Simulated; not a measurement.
# Si3N4 (P6_3/m): C_N, q = 0, part 2 of 2

Aim: the structure, spin and electronic states of C_N in Si3N4 (P6_3/m) with charge 0. The model is a cell of 126 host atoms with 1 N taken out and 1 C put in.

Plane-wave PAW DFT, PBEsol; relaxation and single points of a defect supercell.

So far: The starting structure; Geometry, PBEsol.

**2. Geometry, PBEsol (continued)**

Level of this step: plane-wave PAW DFT, PBEsol; relaxation of all atoms of a defect supercell; PAW set soft_1.

The steps of the relaxation:

```tsv
step	energy less that of the first step (eV)	largest force component (eV/Å)
1	0.0000	3.3165
2	-3.4899	2.0261
3	-5.2815	0.1914
4	-5.2923	0.1136
5	-5.2936	0.0166
6	-5.2936	0.0166
```

The atoms that moved most (Å, from the sites as typed, ahead of the random displacement, the mean shift of all atoms taken out):

```tsv
atom	dx	dy	dz	length
Si56	-0.017	-0.083	0.000	0.085
N62	-0.026	-0.047	0.000	0.054
Si101	-0.008	0.029	0.043	0.052
Si59	-0.008	0.029	-0.043	0.052
N116	-0.001	-0.044	0.010	0.045
N74	-0.001	-0.043	-0.010	0.044
Si52	-0.012	-0.039	0.000	0.040
N66	-0.014	0.024	-0.029	0.040
```

The largest force component ends at 0.0166 eV/Å, within the tolerance of 0.02 eV/Å. The energy fell by 5.29 eV, counted from the randomly displaced start.

Neighbours of C83 at the end:

```tsv
atom	distance (Å)
Si59	1.800
Si101	1.800
Si56	1.808
N62	2.804
N74	2.852
N116	2.852
N81	2.863
N123	2.863
N108	2.887
N66	2.887
```

**3. Levels and charges at this geometry**

The relaxed structure is kept and the sampling changed to a 2×2×2 shifted mesh. This run also reports how far each state near the gap is spread, and the spin density at the nuclei.

The sampling is now a 2×2×2 shifted mesh.

The input, q0_M1.point/input.yaml:

```yaml
crystal:
  checkpoint: "../q0_M1.relax.run"
  host: checkpoint
basis:
  ecutwfc: 420
  xc_grid: 2
hamiltonian:
  xc: pbesol
  pseudopotentials: { kind: paw, paw: { folder: soft_1 }, xc_functional: pbe }
kpoints:
  mp_grid: { grid: [2, 2, 2], shift: [0.5, 0.5, 0.5] }
magnetization:
  spin_polarized: true
  initial_magnetization: 1
  spin_locking: { lock_magnetization: hard }
scf:
  occupations: { method: fermi_dirac, width: 0.01 }
  max_iter: 60
output:
  forces: true
  eigenvalues: true
  charged_corrections:
    epsilon: [4.29, 4.29, 4.37]
    static_epsilon: [8.29, 8.29, 8.25]
    defect_position: [0.576408, 0.453208, 0.583333]
  eigenstates: { localisation: true }
  populations: true
  efg: {}
  band_densities: [{ bands: [v1, v1] }, { bands: [c1, c1] }]
  write_density: true
  write_potential: true
  volumetric_format: npy
checkpoint:
  read: "../q0_M1.relax.run"
  write: "../q0_M1.point.run"
  compress: false
  write_wavefunctions: false
  write_every: 100000
```

Command:

```console
$ dft run input.yaml --threads 8 --pin off --max-ram 22609MiB --backend cpu --events-out ev --progress --plain --runs-dir out
```

Numbers of over 12 decimals in the logs are rounded to 6 here.

The program printed:

```text
[...]
crystal.checkpoint: the structure is that of <dir>, a `relax` run, at its step 6: its result, under pbesol at a charge of 0 e; 126 atoms read, 0 with a starting moment; crystal.structure_sha256 for this input is
[...]
Crystal: 126 atoms, lattice volume = 1318.628 Å³
Basis set: ecut = 420 eV, 25805 PW (Γ), exchange–correlation on 180×180×120 points (8 copies of the dense FFT grid, shifted against one another)
Bands: 414, of which v1, the nominal top of the filled ones, is band 288 counted from 1 (287 counted from 0)
Symmetry: 1 space group operations
[...]
k-points: 4 of 8 (time reversal used)
[...]
Starting moments: Σ|m| = 1 μB on 126 of 126 sites; this step starts from the density that it was given
[...]
SCF iter   6: F=-60828.783315 eV  HF=-60828.783315 eV  |F-HF|=3.99e-9  |Δ(HF+E_count)|=   1.64e-8  Δρ=2.79e-7 (↑2.31e-7 ↓2.79e-7)  dr2=3.78e-9  dr2_m=1.48e-10  M=1.000 μB ∫|m|=1.073 μB  ethr=5.69e-12  ⟨swp⟩=7.8  Hψ=16473  notcnv=0
SCF 1 converged in 6 iterations: F = -60828.783315 eV  dr2 = 3.78e-9
[...]
SCF converged after 6 iterations
Stability checked in part: among states of this total moment the steps that led to this state did not find it unstable. No probe was made; neither looks for a lower state of another moment (fixed_total_moment; see scf.lower_state_search)
Magnetization: 1.0000 μB (288.0000 up, 287.0000 down)
Absolute magnetization: 1.0750 μB (∫|ρ↑−ρ↓|, with the PAW one-centre terms)
[...]
Per-site moments (μB) at R_I (Å): [(3.8928379467843436e-5, 0.714695), (8.791985253615473e-5, 0.713891), (-2.1382237243619963e-6, 0.714921), [... 123 left out ...]
Free energy (F): -60828.783315 eV
[...]
Internal energy: -60828.783315 eV  (E = F + TS)
E sigma→0 (E₀):  -60828.783315 eV
Fermi energy:    8.507790 (↑ 10.369732, ↓ 8.457459) eV
[...]
--- Forces (eV/Å), atoms counted from 1 ---
  atom   1  Si    -0.00023381     0.00117036    -0.00243377
  atom   2  Si     0.00068987     0.00645161     0.00495199
  [... 53 atoms left out ...]
  atom  56  Si    -0.00495253     0.03561768    -0.00198629
  [... 2 atoms left out ...]
  atom  59  Si    -0.00021378    -0.01473164     0.00729368
  [... 2 atoms left out ...]
  atom  62  N     -0.00861533    -0.01973122    -0.00037434
  [... 3 atoms left out ...]
  atom  66  N     -0.00694656     0.00910075    -0.00278489
  [... 7 atoms left out ...]
  atom  74  N      0.00094145    -0.00679184    -0.00151721
  [... 6 atoms left out ...]
  atom  81  N      0.00740407     0.00961094    -0.00484250
  [... 1 atom left out ...]
  atom  83  C      0.00949613    -0.01301590    -0.00000921
  [... 17 atoms left out ...]
  atom 101  Si    -0.00028678    -0.01501705    -0.00771508
  [... 14 atoms left out ...]
  atom 116  N      0.00082289    -0.00539094     0.00299200
  [... 6 atoms left out ...]
  atom 123  N      0.00884636     0.00823403     0.00395646
  [... 3 atoms left out ...]
  max |Σ_I F_I| component: 2.35e-5 eV/Å
--- PAW observables at the nuclei: V_zz in 10²¹ V/m², potentials from the cell's mean, atoms counted from 1 ---
  [... 110 lines on atoms farther from the defect left out ...]
  atom  56  Si V_zz =    -1.412105   η = 0.4100   by run symmetry: allowed
            electrostatic potential = -1360.194986 V   contact ρ = 12821.236084 e/Å³   contact ρ_s (e/Å³): all electrons -0.182630, valence -0.179742
  [... 4 lines on atoms farther from the defect left out ...]
  atom  59  Si V_zz =    -2.464945   η = 0.5993   by run symmetry: allowed
[...]
atom  62  N  V_zz =    -4.559900   η = 0.1325   by run symmetry: allowed
[...]
atom  66  N  V_zz =    -4.512045   η = 0.0622   by run symmetry: allowed
[...]
atom  74  N  V_zz =    -4.523827   η = 0.1507   by run symmetry: allowed
[...]
atom  81  N  V_zz =    -4.589767   η = 0.1015   by run symmetry: allowed
[...]
atom  83  C  V_zz =    +4.013685   η = 0.0431   by run symmetry: allowed
[...]
atom 101  Si V_zz =    -2.463391   η = 0.6002   by run symmetry: allowed
[...]
atom 116  N  V_zz =    -4.523617   η = 0.1508   by run symmetry: allowed
[...]
atom 123  N  V_zz =    -4.589984   η = 0.1017   by run symmetry: allowed
[...]
--- Band table (eV; the first three rows and the last of 8) ---
[...]
[... further k-points left out ...]
--- Löwdin populations: 126 sites ---
  site symbol       q [e]    m [muB]
     0     Si      2.6433    -0.0000
     1     Si      2.6452     0.0003
  [... 53 atoms left out ...]
    55     Si      2.7117    -0.0045
  [... 2 atoms left out ...]
    58     Si      2.7128    -0.0032
  [... 2 atoms left out ...]
    61      N      5.9084     0.0108
  [... 3 atoms left out ...]
    65      N      5.9070     0.0174
  [... 7 atoms left out ...]
    73      N      5.8929     0.0242
  [... 6 atoms left out ...]
    80      N      5.8924     0.0282
  [... 1 atom left out ...]
    82      C      4.8158     0.7294
  [... 17 atoms left out ...]
   100     Si      2.7128    -0.0032
  [... 14 atoms left out ...]
   115      N      5.8929     0.0242
  [... 6 atoms left out ...]
   122      N      5.8924     0.0282
  [... 3 atoms left out ...]
  spilling = 0.014074 (of n_electrons = 575.000000)
--- Band densities, each state counted as filled ---
  window                                       electrons  max residual (eV)  cut levels
  bands: [v1, v1]                    1.000000 + 1.000000             4.4e-4           0
  bands: [c1, c1]                    1.000000 + 1.000000             1.8e-4           0
```

It took 5.1 min on 8 threads of Arm Neoverse V2, shared host; peak memory 16 GiB; 36 min of CPU time.

In the SCF lines HF is the Harris–Foulkes energy and dr2 the Hartree energy of the density residual, in eV; the loop may stop once dr2 is under the threshold and the program's other checks hold. Hψ counts applications of the Hamiltonian.

Under PBEsol at a 2×2×2 shifted mesh the largest force component on this structure is 0.04 eV/Å.

From eigenstates.tsv, first k-point; energies on the run's zero. The participation number counts the atoms that a state is spread over, of 126; bands count from 0.

```tsv
spin	band	energy (eV)	occupation	participation	largest share on	share
down	281	7.578	1.00	23.9	N66	0.08
down	282	7.622	1.00	65.9	N63	0.04
down	283	7.757	1.00	43.3	N65	0.05
down	284	7.771	1.00	40.4	N24	0.06
down	285	7.817	1.00	60.9	N23	0.05
down	286	7.886	1.00	52.6	N66	0.05
down	287	8.931	0.00	3.1	C83	0.56
down	288	12.669	0.00	108.3	Si44	0.02
down	289	12.700	0.00	105.9	Si91	0.02
down	290	12.710	0.00	108.1	Si96	0.02
down	291	12.966	0.00	98.1	Si15	0.02
up	282	7.614	1.00	63.9	N63	0.03
up	283	7.704	1.00	43.3	C83	0.07
up	284	7.761	1.00	30.0	N22	0.06
up	285	7.795	1.00	49.6	N23	0.05
up	286	7.869	1.00	56.0	N66	0.04
up	287	7.999	1.00	11.9	C83	0.26
up	288	12.665	0.00	110.0	Si5	0.02
up	289	12.695	0.00	108.1	Si91	0.02
up	290	12.706	0.00	107.8	Si96	0.02
up	291	12.965	0.00	100.3	Si15	0.02
up	292	12.988	0.00	88.1	Si89	0.03
```

Under PBEsol at the first k-point of a 2×2×2 shifted mesh, the highest filled state is spin up, spread over 12 of 126 atoms, and the lowest empty one, 0.93 eV above it, is spin down, spread over 3 of 126 atoms.

Löwdin populations of the atoms near the centre, and their excess over far atoms of the same element, which can also hold differences between inequivalent host sites (the log counts sites from 0):

```tsv
atom	distance from the centre (Å)	electrons	excess
C83	0.03	4.816	-
Si59	1.79	2.713	0.069
Si101	1.79	2.713	0.069
Si56	1.82	2.712	0.068
N62	2.83	5.908	0.004
N81	2.84	5.892	-0.012
N123	2.84	5.892	-0.012
N74	2.85	5.893	-0.011
```

The largest moments in the atoms' spheres: C83 0.35, N113 0.02, N71 0.02, N123 0.02, N81 0.02, N74 0.02 μB.

Isotropic hyperfine couplings from the contact spin densities (Fermi contact term with core polarisation, no dipolar part), the largest:

```tsv
atom	isotope	distance from the centre (Å)	contact spin density (e/Å³)	A (MHz)
C83	13C	0.03	0.188	31.3
Si59	29Si	1.79	-0.221	29.0
Si101	29Si	1.79	-0.221	29.0
Si56	29Si	1.82	-0.183	24.1
Si52	29Si	4.46	0.0430	-5.7
N81	14N	2.84	0.0814	3.9
N123	14N	2.84	0.0813	3.9
Si44	29Si	3.09	0.0283	-3.7
Si12	29Si	4.42	0.0198	-2.6
Si96	29Si	4.42	0.0198	-2.6
```

Spin density in the ab plane at fractional z = 0.583, through the centre, with atoms of Si and N and C within 0.45 Å of it.

Ten even steps from '0' (0.00 e/Å³) to '9' (0.44 e/Å³), each cell a mean:
```
0000000000000000000000000000000000000
0000000000000000000000000000000000000
0000000000000000000000000000000000000
0000000000000000000000000000000000000
0000000000000000000000000000000000000
0000000000000000000000000000000000000
0000000000000000000000000000000000000
0000000000000000000000000000000000000
0000000000000000000000000000000000000
0000000000000000000000000000000000000
0000000000000000000000000000000000000
0000000000000000000134200000000000000
0000000000000000001498431000000000000
0000000000000000001338941000000000000
0000000000000000000023210000000000000
0000000000000000000010000000000000000
0000000000000000000000000000000000000
0000000000000000000000000000000000000
0000000000000000000000000000000000000
0000000000000000000000000000000000000
0000000000000000000000000000000000000
0000000000000000000000000000000000000
0000000000000000000000000000000000000
0000000000000000000000000000000000000
```
Columns run along a (13.2 Å), rows up along b (13.2 Å). Atoms in or near the plane, at fractional coordinates: Si at (0.02, 0.81), Si at (0.35, 0.47), Si at (0.69, 0.14), Si at (0.19, 0.21), Si at (0.53, 0.88), Si at (0.86, 0.55), Si at (0.12, 0.65), Si at (0.45, 0.31), Si at (0.79, 0.98), N at (0.00, 0.67), N at (0.33, 0.33), N at (0.67, 0.00), N at (0.21, 0.46), N at (0.55, 0.12) and more.

Valence density in the ab plane at fractional z = 0.583, through the centre, with atoms of Si and N and C within 0.45 Å of it. It is the smooth field of the valence electrons, not physical close to the nuclei.

Ten even steps from '0' (0.0 e/Å³) to '9' (3.5 e/Å³), each cell a mean:
```
0000000000000000000001378631000000000
0000000000000000000001222100000000000
0000000000000000000000100000000000000
0000000012321000000011100000000124321
0000000269830000001355310000001489621
1110001598410000013898300000002786310
4421012331000000014763100000001221012
9831001100000000001110000000000000037
7420000000000000000000000000000000258
1100000000000000000000000000000001222
0000000000000000000000000000000000100
0000000234210000000001221000000011100
0000013798310000000134421000001255310
0000015874111110001354210000002699410
0000012210024421012321000000003674100
0000000000269841001100000000001110000
0000000001488521000000000000000000000
0000000012321100000000000000000000000
0000000001000000000000000000000000000
0000000111100000000134211000000001331
0000002454200000002699420000000148962
0000015996100000014885211111000279620
0000025752000000011211013542101232100
0000011110000000000000148962100110000
```
Columns run along a (13.2 Å), rows up along b (13.2 Å). Atoms in or near the plane, at fractional coordinates: Si at (0.02, 0.81), Si at (0.35, 0.47), Si at (0.69, 0.14), Si at (0.19, 0.21), Si at (0.53, 0.88), Si at (0.86, 0.55), Si at (0.12, 0.65), Si at (0.45, 0.31), Si at (0.79, 0.98), N at (0.00, 0.67), N at (0.33, 0.33), N at (0.67, 0.00), N at (0.21, 0.46), N at (0.55, 0.12) and more.

Electrostatic potential energy in the ab plane at fractional z = 0.583, through the centre, with atoms of Si and N and C within 0.45 Å of it. With pseudopotentials it is smooth inside the atoms' cores, unlike the true potential.

Ten even steps from '0' (-38 eV) to '9' (13 eV), each cell a mean:
```
9999999999999999999887621362463589999
9999999999999999986433677863246899999
8767899999998999852552689987789999999
3324899997678999732336899999999976686
5526899730169999865544799999988400352
3368998401599999996101799999987213652
4478755668999999995226999999999889876
0154332689999999998889999999999999861
2543633799999999999999999999999887741
8742358999999999999999999999997432477
9887889999998767899999999999873462589
9999999866774323799997678999852335899
9999986101534634899830058999875543699
9999983126622358998500489999998200599
9999998888865578866668999999997225899
9999999999720055332589999999999888999
9999999887411442643799999999999999999
9999985334678742347999999999999999999
8999843633899877789999999866789999999
9998623347999999999876785322689998668
9998755434899999987300543643799951038
9999984003899999985114632347899720379
9999983147999999998789875458865567999
9999998889999999999999850026332279999
```
Columns run along a (13.2 Å; values clipped at the 3rd and 97th percentile), rows up along b (13.2 Å). Atoms in or near the plane, at fractional coordinates: Si at (0.02, 0.81), Si at (0.35, 0.47), Si at (0.69, 0.14), Si at (0.19, 0.21), Si at (0.53, 0.88), Si at (0.86, 0.55), Si at (0.12, 0.65), Si at (0.45, 0.31), Si at (0.79, 0.98), N at (0.00, 0.67), N at (0.33, 0.33), N at (0.67, 0.00), N at (0.21, 0.46), N at (0.55, 0.12) and more.

**4. Summary of results**

| Quantity | Value |
| --- | --- |
| charge | 0 |
| total moment | 1.00 μB, locked in the input |
| energy gained in the first finished relaxation of this state as set up | 5.29 eV, from the randomly displaced start |
| largest displacement from the ideal sites | 0.09 Å |
| neighbours of C83 | Si 1.80, Si 1.80, Si 1.81, N 2.80, N 2.85, N 2.85, N 2.86, N 2.86, N 2.89, N 2.89 Å |
| move of C83 off its site | 0.03 Å |
| highest filled state at the first k-point | spin up, spread over 12 of 126 atoms |
| lowest empty state at the first k-point | 0.93 eV above it, spin down, spread over 3 of 126 atoms |
| largest contact hyperfine coupling | 31 MHz (13C, C83) |

**Reading.** At charge 0 the cell relaxes by 5.29 eV from its start (a figure that depends in part on that start) in its first finished relaxation; after the last one (PBEsol) atoms stand up to 0.09 Å from the ideal sites; at the first k-point the highest filled state is spread over 12 of 126 atoms and the lowest empty one lies 0.93 eV above it. place-levels (PBEsol) holds charge 0 at 1 μB, and puts (+1/0) at -0.14 eV (with band filling) and (0/−1) at 1.02 eV above the valence top, with a gap of 4.19 eV. The energy fell by 5.294 eV from the randomly displaced start; against the sites as typed, Si56 ends farthest off, by 0.09 Å, once the mean shift is taken out. Limits: the images are only 8.7 Å apart; PBEsol makes the gap too small and tends to spread out bound carriers.

[Logs are printed without paths, hosts, clocks, repeated set-up lines and the standing remarks that a program may print on its own settings, such as how far it seeks lower states.]

[Hosts, paths, dates, database ids (printed as entryN), source tags and the programs' standing remarks are cut or masked in the printed files.]

[A defect's name tells the site on which it was built; relaxed atoms can leave that site.]

[For some hosts the program warned that the k-mesh of the response run may be too coarse for force constants and the static dielectric constant; such warnings are not shown here.]
